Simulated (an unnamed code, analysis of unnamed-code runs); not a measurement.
# The vacancy V_S (site 2) in Li9S3N (Pm-3m) at charge +1, part 2 of 2

Wanted: the geometry of V_S (site 2) at charge +1 in Li9S3N (Pm-3m), and the states that it brings. We take a cell of 78 host atoms with 1 S taken out.

unnamed code; plane-wave PAW DFT, LDA; relaxation and single points of a defect supercell at fixed charge in a uniform background.

So far: Set-up; Geometry, LDA.

### Step 3. Levels and charges at this geometry

Level of this step: plane-wave PAW DFT, LDA; single point of a charged defect supercell on the structure relaxed with LDA (unnamed code).

Defect states can disperse in a cell of this size, so the energy is taken again at a 2×2×2 shifted mesh, on the relaxed structure. This run also reports how far each state near the gap is spread, and the spin density at the nuclei.

The sampling is now a 2×2×2 shifted mesh.

qp1_M1.point/input.yaml

```yaml
crystal:
  checkpoint: "../qp1_M1.relax_smeared.run"
  host: checkpoint
total_charge: 1
basis:
  ecutwfc: 420
  xc_grid: 2
hamiltonian:
  xc: lda
kpoints:
  mp_grid: { grid: [2, 2, 2], shift: [0.5, 0.5, 0.5] }
magnetization:
  spin_polarized: true
  initial_magnetization: 1
  spin_locking: { lock_magnetization: hard }
scf:
  occupations: { method: fermi_dirac, width: 0.01 }
  max_iter: 100
output:
  forces: true
  eigenvalues: true
  charged_corrections:
    epsilon: 4.54
    static_epsilon: 11.18
    defect_position: [0.666667, 0.833333, 0.5]
  eigenstates: { localisation: true }
  populations: true
  efg: {}
  band_densities: [{ bands: [v1, v1] }, { bands: [c1, c1] }]
  write_density: true
  write_potential: true
  volumetric_format: npy
checkpoint:
  write: "../qp1_M1.point.run"
  compress: false
  write_wavefunctions: false
  write_every: 100000
```

Command:

```bash
dft run input.yaml --threads 4 --pin off --max-ram 7536MiB --backend cpu --events-out ev --progress --plain --runs-dir out
```

Numbers of over 12 decimals in the logs are rounded to 6 here.

What it wrote:

```text
[...]
crystal.checkpoint: the structure is that of <dir>, a `relax` run, at its step 7: its result, under lda at a charge of 1 e; 77 atoms read, 0 with a starting moment; no density is read with it (checkpoint.read); crystal.structure_sha256 for this input is
[...]
Crystal: 77 atoms, lattice volume = 927.642 Å³
Basis set: ecut = 420 eV, 18037 PW (Γ), exchange–correlation on 162×108×144 points (8 copies of the dense FFT grid, shifted against one another)
Bands: 224, of which v1, the nominal top of the filled ones, is band 147 counted from 1 (146 counted from 0)
Symmetry: 1 space group operations
[...]
k-points: 4 of 8 (time reversal used)
[...]
Starting moments: Σ|m| = 1 μB on 77 of 77 sites
[...]
SCF iter   1: F=—  HF=-28015.214558 eV  |F-HF|=—  |Δ(HF+E_count)|=         —  Δρ=2.33e-2 (↑2.18e-2 ↓2.33e-2)  dr2=4.25e1  dr2_m=3.50e-2  M=1.000 μB ∫|m|=1.002 μB  β_m=0.30  ethr=3.10e-3  ⟨swp⟩=6.2  Hψ=7832  notcnv=0  defer=441
[...]
SCF iter  11: F=-28002.850934 eV  HF=-28002.850934 eV  |F-HF|=2.06e-9  |Δ(HF+E_count)|=   1.33e-7  Δρ=6.98e-7 (↑6.98e-7 ↓6.88e-7)  dr2=1.99e-8  dr2_m=8.89e-11  M=1.000 μB ∫|m|=1.013 μB  ethr=3.41e-11  ⟨swp⟩=19.1  Hψ=14135  notcnv=0
SCF 1 converged in 11 iterations: F = -28002.850934 eV  dr2 = 1.99e-8
[...]
SCF converged after 11 iterations
[...]
Magnetization: 1.0000 μB (147.0000 up, 146.0000 down)
Absolute magnetization: 1.0133 μB (∫|ρ↑−ρ↓|, with the PAW one-centre terms)
[...]
Per-site moments (μB) at R_I (Å): [(0.000133266, 0.837059), (0.00013277, 0.837164), (0.00910537, 0.819786), [... 74 left out ...]
Free energy (F): -28002.850934 eV
[...]
Internal energy: -28002.850934 eV  (E = F + TS)
E sigma→0 (E₀):  -28002.850934 eV
Fermi energy:    5.016866 (↑ 5.712388, ↓ 4.420029) eV
[...]
--- Forces (eV/Å), atoms counted from 1 ---
  atom   1  Li    -0.00146457    -0.00188697    -0.07655298
  atom   2  Li     0.00067674     0.00196651    -0.07651017
  atom   3  Li    -0.02578752     0.02616732     0.04351159
  [... 5 atoms left out ...]
  atom   9  Li    -0.03247262    -0.03216013     0.08788891
  [... 11 atoms left out ...]
  atom  21  Li    -0.00147377    -0.00114166     0.03344896
  [... 2 atoms left out ...]
  atom  24  Li     0.02597078    -0.02597682     0.04272181
  [... 1 atom left out ...]
  atom  26  Li     0.03181005     0.03285697     0.08909379
  [... 17 atoms left out ...]
  atom  44  Li     0.03214264     0.03101801    -0.09111349
  [... 6 atoms left out ...]
  atom  51  Li     0.02588301    -0.02473896    -0.04652549
  [... 2 atoms left out ...]
  atom  54  Li    -0.02612135     0.02628979    -0.04467107
  [... 2 atoms left out ...]
  atom  57  Li    -0.03206478    -0.03319973    -0.09043578
  [... 2 atoms left out ...]
  atom  60  Li     0.00097649     0.00032034    -0.03288006
  [... 17 atoms left out ...]
  max |Σ_I F_I| component: 2.45e-7 eV/Å
--- PAW observables at the nuclei: V_zz in 10²¹ V/m², potentials from the cell's mean, atoms counted from 1 ---
  [... 4 lines on atoms farther from the defect left out ...]
  atom   3  Li V_zz =    -0.343783   η = 0.4637   by run symmetry: allowed
            electrostatic potential = -165.341813 V   contact ρ = 91.516520 e/Å³   contact ρ_s (e/Å³): all electrons +0.021820, valence +0.020861
  [... 10 lines on atoms farther from the defect left out ...]
  atom   9  Li V_zz =    -0.354904   η = 0.4447   by run symmetry: allowed
[...]
atom  21  Li V_zz =    +0.030575   η = 0.1289   by run symmetry: allowed
[...]
atom  24  Li V_zz =    -0.343841   η = 0.4627   by run symmetry: allowed
[...]
atom  26  Li V_zz =    -0.354752   η = 0.4461   by run symmetry: allowed
[...]
atom  44  Li V_zz =    -0.354477   η = 0.4457   by run symmetry: allowed
[...]
atom  51  Li V_zz =    -0.343635   η = 0.4656   by run symmetry: allowed
[...]
atom  54  Li V_zz =    -0.343892   η = 0.4643   by run symmetry: allowed
[...]
atom  57  Li V_zz =    -0.354691   η = 0.4466   by run symmetry: allowed
[...]
atom  60  Li V_zz =    +0.029555   η = 0.1432   by run symmetry: allowed
[...]
--- Charged-cell corrections in eV (Makov–Payne, q = +1.000 e, ε = 4.540 of the electrons, 11.180 with the ions) ---
[...]
E_corr1          = +0.438437  (monopole, q²α_M/2εL)
  F Makov-Payne    = n/a  (the rows are of the electrons' constant alone; dft place-levels tells what screens the charge)
[...]
--- Band table (eV; the first three rows and the last of 8) ---
[...]
[... further k-points left out ...]
--- Löwdin populations: 77 sites ---
  site symbol       q [e]    m [muB]
     0     Li      2.3573     0.0017
     1     Li      2.3573     0.0017
     2     Li      2.3844     0.0540
  [... 5 atoms left out ...]
     8     Li      2.3843     0.0531
  [... 11 atoms left out ...]
    20     Li      2.3852     0.0369
  [... 2 atoms left out ...]
    23     Li      2.3845     0.0541
  [... 1 atom left out ...]
    25     Li      2.3842     0.0530
  [... 17 atoms left out ...]
    43     Li      2.3843     0.0531
  [... 6 atoms left out ...]
    50     Li      2.3843     0.0537
  [... 2 atoms left out ...]
    53     Li      2.3843     0.0538
  [... 2 atoms left out ...]
    56     Li      2.3842     0.0530
  [... 2 atoms left out ...]
    59     Li      2.3854     0.0372
  [... 17 atoms left out ...]
  spilling = 0.016930 (of n_electrons = 293.000000)
--- Band densities, each state counted as filled ---
  window                                       electrons  max residual (eV)  cut levels
  bands: [v1, v1]                    1.000000 + 1.000000             1.0e-4           0
  bands: [c1, c1]                    1.000000 + 1.000000             1.0e-4           0
```

Wall time 100 s (4 threads of Intel Xeon 6975P-C (Granite Rapids), shared host); peak memory 4.2 GiB.

In the SCF lines HF is the Harris–Foulkes energy and dr2 the Hartree energy of the density residual, in eV; the loop may stop once dr2 is under the threshold and the program's other checks hold. Hψ counts applications of the Hamiltonian.

Under LDA at a 2×2×2 shifted mesh the largest force component on this structure is 0.09 eV/Å.

States next to the filling edge at the first k-point, on the run's own zero (eigenstates.tsv). The participation number counts the atoms that a state is spread over, of 77; bands count from 0.

```
spin  band  energy (eV)  occupation  participation  largest share on  share
down   140        3.403        1.00           13.9               N38   0.15
down   141        3.420        1.00           14.5               N37   0.16
down   142        3.427        1.00           14.4               N39   0.16
down   143        3.452        1.00           18.8               N37   0.11
down   144        3.474        1.00            9.4               N37   0.20
down   145        3.502        1.00           17.9               N37   0.13
down   146        5.333        0.00           18.0              Li24   0.08
down   147        6.913        0.00           69.8              Li24   0.02
down   148        7.021        0.00           63.8              Li26   0.04
down   149        7.285        0.00           58.7              Li24   0.04
down   150        7.337        0.00           36.0               Li9   0.06
  up   141        3.411        1.00           14.1               N37   0.16
  up   142        3.422        1.00           14.1               N39   0.16
  up   143        3.447        1.00           18.8               N37   0.11
  up   144        3.470        1.00            9.4               N37   0.20
  up   145        3.494        1.00           17.2               N37   0.14
  up   146        4.739        1.00           18.7              Li24   0.08
  up   147        6.841        0.00           62.0              Li24   0.03
  up   148        6.917        0.00           50.7              Li26   0.05
  up   149        7.090        0.00           33.1              Li21   0.08
  up   150        7.136        0.00           35.7              Li54   0.06
  up   151        7.414        0.00           67.4              Li54   0.02
```

Under LDA at the first k-point of a 2×2×2 shifted mesh, the highest filled state is spin up, spread over 19 of 77 atoms, and the lowest empty one, 0.59 eV above it, is spin down, spread over 18 of 77 atoms.

Löwdin populations of the atoms near the centre, and their excess over far atoms of the same element, which can also hold differences between inequivalent host sites (the log counts sites from 0):

```
atom  distance from the centre (Å)  electrons  excess
Li24                          2.56      2.384   0.027
Li51                          2.57      2.384   0.027
 Li3                          2.57      2.384   0.027
Li54                          2.57      2.384   0.027
 Li9                          2.57      2.384   0.026
Li44                          2.57      2.384   0.026
Li26                          2.57      2.384   0.026
Li57                          2.57      2.384   0.026
```

The atoms' spheres hold 0.20 of the 1 μB, none over 0.02 μB.

Isotropic hyperfine couplings from the contact spin densities (Fermi contact term with core polarisation, no dipolar part), the largest:

```
atom  isotope  distance from the centre (Å)  contact spin density (e/Å³)  A (MHz)
Li60      7Li                          2.86                       0.0299      7.7
Li21      7Li                          2.86                       0.0296      7.6
Li24      7Li                          2.56                       0.0219      5.6
 Li3      7Li                          2.57                       0.0218      5.6
Li54      7Li                          2.57                       0.0216      5.6
Li51      7Li                          2.57                       0.0216      5.6
 Li9      7Li                          2.57                       0.0142      3.7
Li44      7Li                          2.57                       0.0142      3.7
Li26      7Li                          2.57                       0.0142      3.6
Li57      7Li                          2.57                       0.0141      3.6
```

Spin density in the bc plane at fractional x = 0.667, through the centre, with atoms of Li and S and N within 0.45 Å of it.

Values in units of 1e-2 e/Å³, 13 rows by 16 columns, each cell a mean:
```
0.0 0.0 0.0 0.0 0.1 0.1 0.1 0.0 0.0 0.0 0.0 0.0 0.0 0.0 0.0 0.0
0.0 0.0 0.0 0.0 0.0 0.0 0.0 0.0 0.0 0.0 0.0 0.0 0.0 0.0 0.0 0.0
0.0 0.0 0.0 0.0 0.0 0.0 0.0 0.0 0.0 0.0 0.0 0.0 0.0 0.2 0.1 0.0
0.1 0.0 0.1 0.1 0.1 0.1 0.1 0.1 0.1 0.0 0.1 0.3 0.5 0.6 0.5 0.3
0.8 0.2 0.3 0.3 0.1 0.1 0.1 0.2 0.3 0.2 0.7 1.3 1.8 2.0 1.8 1.4
1.8 1.0 0.2 0.1 0.2 0.0 0.2 0.2 0.2 0.9 1.8 2.4 2.8 3.0 2.8 2.4
2.0 1.2 0.4 0.3 1.0 0.5 1.0 0.3 0.4 1.1 2.0 2.7 3.1 3.2 3.1 2.7
1.6 0.8 0.2 0.2 0.1 0.0 0.1 0.2 0.2 0.7 1.6 2.2 2.6 2.8 2.6 2.2
0.5 0.1 0.3 0.2 0.1 0.1 0.1 0.2 0.3 0.1 0.5 1.0 1.4 1.7 1.5 1.0
0.0 0.0 0.1 0.1 0.1 0.1 0.1 0.1 0.1 0.0 0.0 0.1 0.3 0.4 0.3 0.2
0.0 0.0 0.0 0.0 0.0 0.0 0.0 0.0 0.0 0.0 0.0 0.0 0.0 0.2 0.1 0.0
0.0 0.0 0.0 0.0 0.0 0.0 0.0 0.0 0.0 0.0 0.0 0.0 0.0 0.0 0.0 0.0
0.0 0.0 0.0 0.0 0.2 0.2 0.2 0.1 0.0 0.0 0.0 0.0 0.0 0.0 0.0 0.0
```
Columns run along b (7.6 Å), rows up along c (10.7 Å). Atoms in or near the plane, at fractional coordinates: Li at (0.54, 0.38), Li at (0.12, 0.11), Li at (0.55, 0.11), Li at (0.83, 0.23), Li at (0.13, 0.38), S at (0.83, 0.00), N at (0.33, 0.00), Li at (0.55, 0.89), Li at (0.13, 0.62), Li at (0.54, 0.62), Li at (0.83, 0.77), Li at (0.12, 0.89), N at (0.33, 0.50).

Valence density in the bc plane at fractional x = 0.667, through the centre, with atoms of Li and S and N within 0.45 Å of it. It is the smooth field of the valence electrons, not physical close to the nuclei.

Values in e/Å³, 13 rows by 16 columns, each cell a mean:
```
0.2 0.7 0.9 0.4 1.2 2.0 1.3 0.4 0.8 0.8 0.2 0.4 0.9 0.9 0.9 0.5
0.2 2.8 3.6 0.3 0.1 0.2 0.2 0.2 3.2 3.2 0.2 0.1 0.2 0.3 0.2 0.1
0.1 0.1 0.1 0.0 0.0 0.0 0.0 0.0 0.1 0.1 0.1 0.1 0.7 3.4 1.0 0.1
0.1 0.1 0.1 0.0 0.0 0.0 0.0 0.0 0.1 0.1 0.1 0.1 0.5 2.1 0.6 0.1
0.1 1.6 3.5 0.4 0.1 0.1 0.1 0.3 3.3 2.0 0.1 0.0 0.0 0.0 0.0 0.0
0.1 0.8 1.7 0.4 0.7 1.2 0.8 0.4 1.7 1.0 0.1 0.0 0.0 0.0 0.0 0.0
0.0 0.1 0.1 0.5 1.9 3.2 2.0 0.5 0.1 0.1 0.0 0.0 0.0 0.0 0.0 0.0
0.1 1.6 3.3 0.5 0.4 0.7 0.5 0.4 3.2 1.9 0.1 0.0 0.0 0.0 0.0 0.0
0.1 0.9 1.8 0.2 0.1 0.1 0.1 0.2 1.7 1.1 0.1 0.0 0.0 0.0 0.0 0.0
0.1 0.1 0.1 0.0 0.0 0.0 0.0 0.0 0.1 0.1 0.1 0.1 0.8 3.8 1.1 0.1
0.1 0.2 0.2 0.1 0.0 0.0 0.0 0.1 0.2 0.2 0.1 0.1 0.4 1.7 0.5 0.1
0.2 3.2 4.0 0.3 0.2 0.3 0.3 0.2 3.6 3.6 0.3 0.2 0.3 0.4 0.3 0.2
0.2 0.2 0.3 0.4 1.6 2.7 1.7 0.5 0.3 0.2 0.2 0.5 1.0 0.7 1.0 0.6
```
Columns run along b (7.6 Å), rows up along c (10.7 Å). Atoms in or near the plane, at fractional coordinates: Li at (0.54, 0.38), Li at (0.12, 0.11), Li at (0.55, 0.11), Li at (0.83, 0.23), Li at (0.13, 0.38), S at (0.83, 0.00), N at (0.33, 0.00), Li at (0.55, 0.89), Li at (0.13, 0.62), Li at (0.54, 0.62), Li at (0.83, 0.77), Li at (0.12, 0.89), N at (0.33, 0.50).

Electrostatic potential energy in the bc plane at fractional x = 0.667, through the centre, with atoms of Li and S and N within 0.45 Å of it. With pseudopotentials it is smooth inside the atoms' cores, unlike the true potential.

Values in eV, 13 rows by 16 columns, each cell a mean:
```
  3  -6  -6   3  -6 -18  -8   4  -6  -6   2   1 -18 -25 -19   0
 -1 -19 -22  -2   7   8   7  -1 -21 -21  -2   5   4   3   4   5
  5   4   4   6   7   8   7   6   4   4   5   3  -9 -21 -10   3
  6   5   5   6   7   8   7   6   5   5   6   4  -6 -16  -7   3
  2 -14 -21  -5   6   8   6  -3 -20 -15   1   5   6   5   6   5
  3  -8 -12   0   1  -7   0   1 -11  -9   3   6   8   8   8   7
  6   4   5   5 -19 -33 -22   5   5   4   6   7   8   8   8   7
  2 -14 -20  -4   5   2   5  -2 -19 -15   1   6   7   8   7   6
  3  -8 -13  -1   6   7   6   0 -13  -9   2   5   5   3   4   5
  6   6   6   7   7   8   7   7   6   6   6   3 -10 -23 -12   3
  4   0  -1   5   7   8   7   5   0  -1   4   4  -4 -13  -5   3
 -1 -22 -24  -3   7   7   7  -1 -23 -23  -3   5   3   0   2   5
  4   0   0   5 -13 -27 -16   4   0  -1   4  -1 -25 -28 -26  -3
```
Columns run along b (7.6 Å; values clipped at the 3rd and 97th percentile), rows up along c (10.7 Å). Atoms in or near the plane, at fractional coordinates: Li at (0.54, 0.38), Li at (0.12, 0.11), Li at (0.55, 0.11), Li at (0.83, 0.23), Li at (0.13, 0.38), S at (0.83, 0.00), N at (0.33, 0.00), Li at (0.55, 0.89), Li at (0.13, 0.62), Li at (0.54, 0.62), Li at (0.83, 0.77), Li at (0.12, 0.89), N at (0.33, 0.50).

### Step 4. Summary of results

```yaml
charge: +1
total_moment: 1.00 μB, locked in the input
energy_gained_in_the_first_finished_relaxation_of_this_state_as_set_up: 0.62 eV, from the randomly displaced start
largest_displacement_from_the_ideal_sites: 0.18 Å
atoms_nearest_to_the_centre: Li 2.56, Li 2.57, Li 2.57, Li 2.57, Li 2.57, Li 2.57, Li 2.57, Li 2.57 Å
correction_by_place_levels_image_charge_and_alignment_lda: -0.06 eV
highest_filled_state_at_the_first_k_point: spin up, spread over 19 of 77 atoms
lowest_empty_state_at_the_first_k_point: 0.59 eV above it, spin down, spread over 18 of 77 atoms
largest_contact_hyperfine_coupling: 7.7 MHz (7Li, Li60)
```

In words: At charge +1 the cell relaxes by 0.62 eV from its start (a figure that depends in part on that start) in its first finished relaxation; after the last one (LDA) atoms stand up to 0.18 Å from the ideal sites; at the first k-point the highest filled state is spread over 19 of 77 atoms and the lowest empty one lies 0.59 eV above it. place-levels (LDA) holds charge +1 at 1 μB, and puts (+1/0) at 1.25 eV above the valence top, with a gap of 2.35 eV. The energy fell by 0.621 eV from the randomly displaced start; against the sites as typed, Li21 ends farthest off, by 0.18 Å. Against a neutral run at the same places, place-levels reads the difference in charge as narrow (1.20 Å where it is widest against the cell, wide from 1.25 Å); the carrier so read can be that of either run. What this leaves open: the images are only 7.6 Å apart; LDA makes the gap too small and tends to spread out bound carriers.

[Logs are printed without paths, hosts, clocks, repeated set-up lines and the standing remarks that a program may print on its own settings, such as how far it seeks lower states.]

[Hosts, paths, dates, database ids (printed as entryN), source tags and the programs' standing remarks are cut or masked in the printed files.]

[A defect's name tells the site on which it was built; relaxed atoms can leave that site.]

[For some hosts the program warned that the k-mesh of the response run may be too coarse for force constants and the static dielectric constant; such warnings are not shown here.]
